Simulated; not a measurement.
# Charge state 0 of Be_Ga in GaN (P6_3mc), part 2 of 2

How does the lattice of GaN (P6_3mc) respond to Be_Ga at charge 0, and which states lie at the filling edge? The model is a cell of 72 host atoms with 1 Ga taken out and 1 Be put in.

Plane-wave PAW DFT, r2SCAN and PBEsol; relaxation and single points of a defect supercell.

So far: The starting structure; Geometry, r2SCAN.

**2. Geometry, r2SCAN (continued)**

Level of this step: plane-wave PAW DFT, r2SCAN; relaxation of all atoms of a defect supercell; PAW set soft_1.

Relaxation path:

```csv
step,energy less that of the first step (eV),largest force component (eV/Å)
1,0.0000,1.6216
2,-1.7048,0.8240
3,-2.0399,0.4899
4,-2.1191,0.2236
5,-2.0882,0.2294
6,-2.1297,0.0920
7,-2.1338,0.0123
8,-2.1338,0.0123
```

Relaxation step 5 was tried and not accepted.

The atoms that moved most (Å, from the sites as typed, ahead of the random displacement, the mean shift of all atoms taken out):

```
atom      dx      dy      dz  length
 N40   0.001  -0.001  -0.122   0.122
 N43  -0.005  -0.110   0.039   0.116
 N11   0.092   0.059   0.040   0.116
 N35  -0.078   0.045   0.033   0.096
 Ga9   0.030   0.010   0.053   0.061
Ga41   0.006  -0.032   0.052   0.061
Ga45   0.008  -0.039  -0.042   0.058
Ga13   0.037   0.012  -0.042   0.057
```

The largest force component ends at 0.0123 eV/Å, within the tolerance of 0.02 eV/Å. The energy fell by 2.13 eV, counted from the randomly displaced start.

Neighbours of Be34 at the end:

```csv
atom,distance (Å)
N40,1.800
N43,1.822
N11,1.822
N35,1.897
Ga45,3.083
Ga13,3.084
Ga42,3.114
Ga10,3.115
Ga37,3.121
Ga41,3.132
Ga9,3.132
Ga66,3.140
Ga2,3.140
Ga58,3.169
Ga26,3.171
```

**3. Levels and charges at this geometry**

Defect states can disperse in a cell of this size, so the energy is taken again at a 2×2×2 shifted mesh, on the relaxed structure. This run also reports how far each state near the gap is spread, and the spin density at the nuclei.

The sampling is now a 2×2×2 shifted mesh.

q0_M1.point/input.yaml reads:

```yaml
crystal:
  checkpoint: "../q0_M1.relax.run"
  host: checkpoint
basis:
  ecutwfc: 500
  xc_grid: 2
hamiltonian:
  xc: r2scan
  pseudopotentials: { kind: paw, paw: { folder: soft_1 } }
kpoints:
  mp_grid: { grid: [2, 2, 2], shift: [0.5, 0.5, 0.5] }
magnetization:
  spin_polarized: true
  initial_magnetization: 1
  spin_locking: { lock_magnetization: hard }
scf:
  occupations: { method: fermi_dirac, width: 0.01 }
  max_iter: 60
output:
  forces: true
  eigenvalues: true
  charged_corrections:
    epsilon: [5.83, 5.83, 6.02]
    static_epsilon: [10.1, 10.1, 11.19]
    defect_position: [0.444444, 0.555556, 0.499553]
  eigenstates: { localisation: true }
  populations: true
  efg: {}
checkpoint:
  read: "../q0_M1.relax.run"
  write: "../q0_M1.point.run"
  compress: false
  write_wavefunctions: false
  write_every: 100000
```

Command:

```bash
dft run input.yaml --threads 4 --pin off --max-ram 15073MiB --backend cpu --events-out ev --progress --plain --runs-dir out
```

Numbers of over 12 decimals in the logs are rounded to 6 here.

Log:

```text
[...]
crystal.checkpoint: the structure is that of <dir>, a `relax` run, at its step 8: its result, under r2scan at a charge of 0 e; 72 atoms read, 0 with a starting moment; crystal.structure_sha256 for this input is
[...]
Crystal: 72 atoms, lattice volume = 818.845 Å³
Basis set: ecut = 500 eV, 20899 PW (Γ), exchange–correlation on 144×144×160 points (8 copies of the dense FFT grid, shifted against one another)
Bands: 391, of which v1, the nominal top of the filled ones, is band 319 counted from 1 (318 counted from 0)
Symmetry: 1 space group operations
[...]
k-points: 4 of 8 (time reversal used)
[...]
Stability of the state it starts from, as read at its close in the collinear treatment: not read, because the mixer in use, unlike msr1, does not test its closes by its own steps (another_mixer); its run was given moments
Starting moments: Σ|m| = 1 μB on 72 of 72 sites; this step starts from the density that it was given
[...]
SCF iter  11: F=-146651.802060 eV  HF=-146651.802060 eV  |F-HF|=1.51e-8  |Δ(HF+E_count)|=   7.77e-8  Δρ=1.29e-6 (↑1.25e-6 ↓1.29e-6)  dr2=2.67e-8  dr2_τ=2.90e-10  dr2_m=4.60e-10  M=1.000 μB ∫|m|=1.235 μB  ethr=1.57e-11  ⟨swp⟩=3.0  Hψ=8017  notcnv=0
SCF 1 converged in 11 iterations: F = -146651.802060 eV  dr2 = 2.67e-8
[...]
this state was not tested for a lower state beside it, because the mixer in use, unlike msr1, does not test its closes by its own steps (another_mixer; see scf.mixing.algorithm and scf.lower_state_search)
SCF converged after 11 iterations
Magnetization: 1.0000 μB (319.0000 up, 318.0000 down)
Absolute magnetization: 1.2355 μB (∫|ρ↑−ρ↓|, with the PAW one-centre terms)
[...]
Per-site moments (μB) at R_I (Å): [(0.000523936, 0.803203), (0.00115012, 0.803019), (0.028791, 0.801331), [... 69 left out ...]
Free energy (F): -146651.802060 eV
[...]
Internal energy: -146651.799369 eV  (E = F + TS)
E sigma→0 (E₀):  -146651.800714 eV
Entropy (-TS):   -0.002691 eV (-0.037 meV/atom)
Fermi energy:    9.117730 (↑ 10.822102, ↓ 9.093909) eV
[...]
--- Forces (eV/Å), atoms counted from 1 ---
  atom   1  Ga    -0.00888120     0.01495218     0.01646224
  atom   2  Ga     0.11191219    -0.00403242    -0.04446657
  [... 6 atoms left out ...]
  atom   9  Ga    -0.02451555     0.05969142     0.00845802
  [... 1 atom left out ...]
  atom  11  N     -0.14072470    -0.01618332     0.07044972
  [... 1 atom left out ...]
  atom  13  Ga    -0.06453617     0.09992140    -0.04873474
  [... 20 atoms left out ...]
  atom  34  Be     0.28496308    -0.17184753    -0.17545842
  atom  35  N     -0.15449037     0.08919486     0.09061318
  [... 1 atom left out ...]
  atom  37  Ga    -0.06692538     0.05731793    -0.08369803
  [... 2 atoms left out ...]
  atom  40  N      0.01608804    -0.01077847     0.10011516
  atom  41  Ga    -0.06002498    -0.00263160     0.01185161
  [... 1 atom left out ...]
  atom  43  N     -0.04540843     0.13420154     0.07367636
  [... 1 atom left out ...]
  atom  45  Ga    -0.11477348     0.01000511    -0.04784362
  [... 27 atoms left out ...]
  max |Σ_I F_I| component: 5.91e-3 eV/Å
--- PAW observables at the nuclei: V_zz in 10²¹ V/m², potentials from the cell's mean, atoms counted from 1 ---
  [... 16 lines on atoms farther from the defect left out ...]
  atom   9  Ga V_zz =    -2.192870   η = 0.7419   by run symmetry: allowed
            electrostatic potential = -4135.033688 V   contact ρ = 191345.308072 e/Å³   contact ρ_s (e/Å³): all electrons -0.234229, valence -0.230497
  [... 2 lines on atoms farther from the defect left out ...]
  atom  11  N  V_zz =    -1.485699   η = 0.0704   by run symmetry: allowed
[...]
atom  13  Ga V_zz =    -2.376277   η = 0.7856   by run symmetry: allowed
[...]
atom  34  Be V_zz =    +0.153018   η = 0.4333   by run symmetry: allowed
[...]
atom  35  N  V_zz =    -1.662783   η = 0.1956   by run symmetry: allowed
[...]
atom  37  Ga V_zz =    -2.132769   η = 0.9100   by run symmetry: allowed
[...]
atom  40  N  V_zz =    -1.720399   η = 0.1819   by run symmetry: allowed
[...]
atom  41  Ga V_zz =    -2.173678   η = 0.7756   by run symmetry: allowed
[...]
atom  43  N  V_zz =    -1.489157   η = 0.0713   by run symmetry: allowed
[...]
atom  45  Ga V_zz =    -2.421253   η = 0.7612   by run symmetry: allowed
[...]
--- Band table (eV; the first three rows and the last of 8) ---
[...]
[... further k-points left out ...]
--- Löwdin populations: 72 sites ---
  site symbol       q [e]    m [muB]
     0     Ga     12.1514    -0.0047
     1     Ga     12.1632    -0.0067
  [... 6 atoms left out ...]
     8     Ga     12.1654    -0.0060
  [... 1 atom left out ...]
    10      N      5.9629     0.0635
  [... 1 atom left out ...]
    12     Ga     12.1643    -0.0051
  [... 20 atoms left out ...]
    33     Be      0.4321    -0.0028
    34      N      5.9450     0.0690
  [... 1 atom left out ...]
    36     Ga     12.1633    -0.0053
  [... 2 atoms left out ...]
    39      N      5.9757     0.0493
    40     Ga     12.1653    -0.0060
  [... 1 atom left out ...]
    42      N      5.9632     0.0630
  [... 1 atom left out ...]
    44     Ga     12.1643    -0.0051
  [... 27 atoms left out ...]
  spilling = 0.002055 (of n_electrons = 637.000000)
```

The job ended after 7.5 min (4 threads of Arm Neoverse V1, shared host; peak memory 7.9 GiB).

In the SCF lines HF is the Harris–Foulkes energy and dr2 the Hartree energy of the density residual, in eV; the loop may stop once dr2 is under the threshold and the program's other checks hold. Hψ counts applications of the Hamiltonian.

Under r2SCAN at a 2×2×2 shifted mesh the largest force component on this structure is 0.28 eV/Å, so it isn't at rest in these settings.

States next to the filling edge at the first k-point, on the run's own zero (eigenstates.tsv). The participation number counts the atoms that a state is spread over, of 72; bands count from 0.

```
spin  band  energy (eV)  occupation  participation  largest share on  share
down   313        8.677        1.00           41.7               N35   0.05
down   314        8.711        1.00           38.3               N43   0.07
down   315        8.750        1.00           42.2               N40   0.04
down   316        8.761        1.00           43.1               N35   0.05
down   317        8.974        1.00           43.6               N40   0.05
down   318        9.070        0.92           33.4               N35   0.09
down   319       13.147        0.00           68.6                N7   0.02
down   320       13.905        0.00           60.0               N23   0.03
down   321       13.971        0.00           58.9               N39   0.03
down   322       14.208        0.00           66.5              Ga22   0.02
down   323       14.224        0.00           66.4              Ga54   0.02
  up   313        8.629        1.00           42.2               N35   0.06
  up   314        8.647        1.00           40.2               N43   0.06
  up   315        8.703        1.00           42.7               N40   0.04
  up   316        8.710        1.00           44.2               N35   0.05
  up   317        8.923        1.00           44.3               N40   0.05
  up   318        9.010        1.00           37.1               N35   0.08
  up   319       13.114        0.00           68.7                N7   0.02
  up   320       13.876        0.00           60.0               N23   0.03
  up   321       13.942        0.00           59.0               N39   0.03
  up   322       14.197        0.00           65.1              Ga22   0.02
  up   323       14.214        0.00           66.1              Ga54   0.03
```

Valence electrons by atom (Löwdin), nearest atoms first, with the excess over far atoms of the same element, which can also hold differences between inequivalent host sites (the log counts sites from 0):

```csv
atom,distance from the centre (Å),electrons,excess
Be34,0.05,0.432,-
N11,1.83,5.963,0.152
N40,1.83,5.976,0.164
N43,1.83,5.963,0.152
N35,1.85,5.945,0.134
Ga9,3.11,12.165,0.014
Ga41,3.12,12.165,0.014
Ga13,3.12,12.164,0.013
```

The largest moments in the atoms' spheres: N35 0.05, N11 0.04, N43 0.04, N40 0.03, N59 0.03, N51 0.03 μB.

Isotropic hyperfine couplings from the contact spin densities (Fermi contact term with core polarisation, no dipolar part), the largest:

```
atom  isotope  distance from the centre (Å)  contact spin density (e/Å³)  A (MHz)
Ga58     69Ga                          3.14                       -0.298    -47.5
Ga26     69Ga                          3.13                       -0.297    -47.4
 Ga2     69Ga                          3.14                       -0.294    -46.9
Ga66     69Ga                          3.14                       -0.294    -46.8
Ga10     69Ga                          3.15                       -0.276    -44.0
Ga42     69Ga                          3.15                       -0.274    -43.8
Ga33     69Ga                          3.13                       -0.246    -39.3
Ga13     69Ga                          3.12                       -0.239    -38.0
Ga45     69Ga                          3.12                       -0.238    -37.9
Ga18     69Ga                          5.50                       -0.235    -37.5
```

**4. Single point on the relaxed structure, PBEsol**

PBEsol on the same structure is run to see how far the result rests on the functional, though not on the errors that semilocal functionals share.

q0_M1.pbesol/input.yaml reads:

```yaml
crystal:
  checkpoint: "../q0_M1.relax.run"
  host: checkpoint
basis:
  ecutwfc: 420
  xc_grid: 2
hamiltonian:
  xc: pbesol
  pseudopotentials: { kind: paw, paw: { folder: soft_1 }, xc_functional: pbe }
kpoints:
  mp_grid: { grid: [2, 2, 2], shift: [0.5, 0.5, 0.5] }
magnetization:
  spin_polarized: true
  initial_magnetization: 1
  spin_locking: { lock_magnetization: hard }
scf:
  occupations: { method: fermi_dirac, width: 0.01 }
  max_iter: 60
output:
  forces: true
  eigenvalues: true
  charged_corrections:
    epsilon: [5.83, 5.83, 6.02]
    static_epsilon: [10.1, 10.1, 11.19]
    defect_position: [0.444444, 0.555556, 0.499553]
checkpoint:
  write: "../q0_M1.pbesol.run"
  compress: false
  write_wavefunctions: false
  write_every: 100000
```

Log:

```text
[...]
Crystal: 72 atoms, lattice volume = 818.845 Å³
Basis set: ecut = 420 eV, 15995 PW (Γ), exchange–correlation on 128×128×144 points (8 copies of the dense FFT grid, shifted against one another)
Bands: 391, of which v1, the nominal top of the filled ones, is band 319 counted from 1 (318 counted from 0)
Symmetry: 1 space group operations
[...]
k-points: 4 of 8 (time reversal used)
[...]
Starting moments: Σ|m| = 1 μB on 72 of 72 sites
[...]
SCF iter   1: F=—  HF=-144788.602873 eV  |F-HF|=—  |Δ(HF+E_count)|=         —  Δρ=5.14e-2 (↑5.12e-2 ↓5.14e-2)  dr2=7.21e1  dr2_m=1.95e-2  M=1.000 μB ∫|m|=1.017 μB  β_m=0.30  ethr=3.10e-3  ⟨swp⟩=4.8  Hψ=9958  notcnv=0  defer=58
[...]
atom   1  Ga    -0.00914662     0.01311713     0.01999911
  atom   2  Ga     0.09251011    -0.00301876    -0.05018722
  [... 6 atoms left out ...]
  atom   9  Ga    -0.03555099     0.05056633     0.01723916
  [... 1 atom left out ...]
  atom  11  N     -0.05315286     0.03225246     0.10014681
  [... 1 atom left out ...]
  atom  13  Ga    -0.05797750     0.09773333    -0.03224699
  [... 20 atoms left out ...]
  atom  34  Be     0.28511582    -0.17184023    -0.18220578
  atom  35  N     -0.24164483     0.13940655     0.12321776
  [... 1 atom left out ...]
  atom  37  Ga    -0.06814958     0.05751096    -0.06538991
  [... 2 atoms left out ...]
  atom  40  N      0.01575680    -0.01061683     0.00407201
  atom  41  Ga    -0.05780715     0.01141186     0.02041465
  [... 1 atom left out ...]
  atom  43  N     -0.04370598     0.03405600     0.10288861
  [... 1 atom left out ...]
  atom  45  Ga    -0.10976822     0.00552489    -0.03143584
  [... 27 atoms left out ...]
  max |Σ_I F_I| component: 9.05e-6 eV/Å
--- Band table (eV; the first three rows and the last of 8) ---
[...]
[... further k-points left out ...]
[key lines of the parts left out:]
SCF converged after 11 iterations
Magnetization: 1.0000 μB (319.0000 up, 318.0000 down)
Free energy (F): -144768.609487 eV
Fermi energy:    9.258148 (↑ 10.735562, ↓ 9.224921) eV
```

Wall time 4.1 min (4 threads); peak memory 6.1 GiB; 16 min of CPU time.

Under PBEsol at a 2×2×2 shifted mesh the largest force component on this structure is 0.29 eV/Å, so it isn't at rest in these settings.

The largest moments in the atoms' spheres: N35 0.05, N11 0.04, N43 0.04, N40 0.03, N59 0.03, N51 0.03 μB.

From the caveats of place-levels on the r2SCAN run of this state at a 2×2×2 shifted mesh, each cut to its opening words:

- charge 0 (1 μB): its moments are held at its close (magnetization.spin_locking), by a field of 0.024 eV a Bohr magneton, and its energy and levels are of the state that this [...]
- charge 0 (1 μB): flagged: stability check not made

**5. What came out**

```json
{
  "charge": "0",
  "total moment": "1.00 μB, locked in the input",
  "energy gained in the first finished relaxation of this state as set up": "2.13 eV, from the randomly displaced start",
  "largest displacement from the ideal sites (r2SCAN)": "0.12 Å",
  "neighbours of Be34 (r2SCAN)": "N 1.80, N 1.82, N 1.82, N 1.90, Ga 3.08, Ga 3.08, Ga 3.11, Ga 3.11, Ga 3.12, Ga 3.13, Ga 3.13, Ga 3.14, Ga 3.14 Å",
  "move of Be34 off its site": "0.05 Å",
  "states at the filling edge": "filled in part",
  "largest moment in an atom's sphere": "0.05 μB on N35"
}
```

What this shows: At charge 0 the cell relaxes by 2.13 eV from its start (a figure that depends in part on that start) in its first finished relaxation; after the last one (r2SCAN) atoms stand up to 0.12 Å from the ideal sites. place-levels (r2SCAN) holds charge 0 at 1 μB, and puts (+1/0) at 0.00 eV (with band filling) and (0/−1) at 0.07 eV above the valence top, with a gap of 2.35 eV. The energy fell by 2.134 eV from the randomly displaced start; against the sites as typed, N40 ends farthest off, by 0.12 Å, once the mean shift is taken out. Under r2SCAN at a 2×2×2 shifted mesh the largest force component on this structure is 0.28 eV/Å, so it isn't at rest in these settings. Under r2SCAN at a 2×2×2 shifted mesh, some levels at the filling edge are filled in part, under a smearing of 0.01 eV. Under r2SCAN the spin or a carrier reads as spread out; as far as it is, those hyperfine couplings shrink as the cell grows and aren't those of a centre alone. Keep in mind: r2SCAN makes the gap too small and tends to spread out bound carriers; force components of up to 0.28 eV/Å remain in a run at the final settings.

[Logs are printed without paths, hosts, clocks, repeated set-up lines and the standing remarks that a program may print on its own settings, such as how far it seeks lower states.]

[Hosts, paths, dates, database ids (printed as entryN), source tags and the programs' standing remarks are cut or masked in the printed files.]

[A defect's name tells the site on which it was built; relaxed atoms can leave that site.]

[For some hosts the program warned that the k-mesh of the response run may be too coarse for force constants and the static dielectric constant; such warnings are not shown here.]
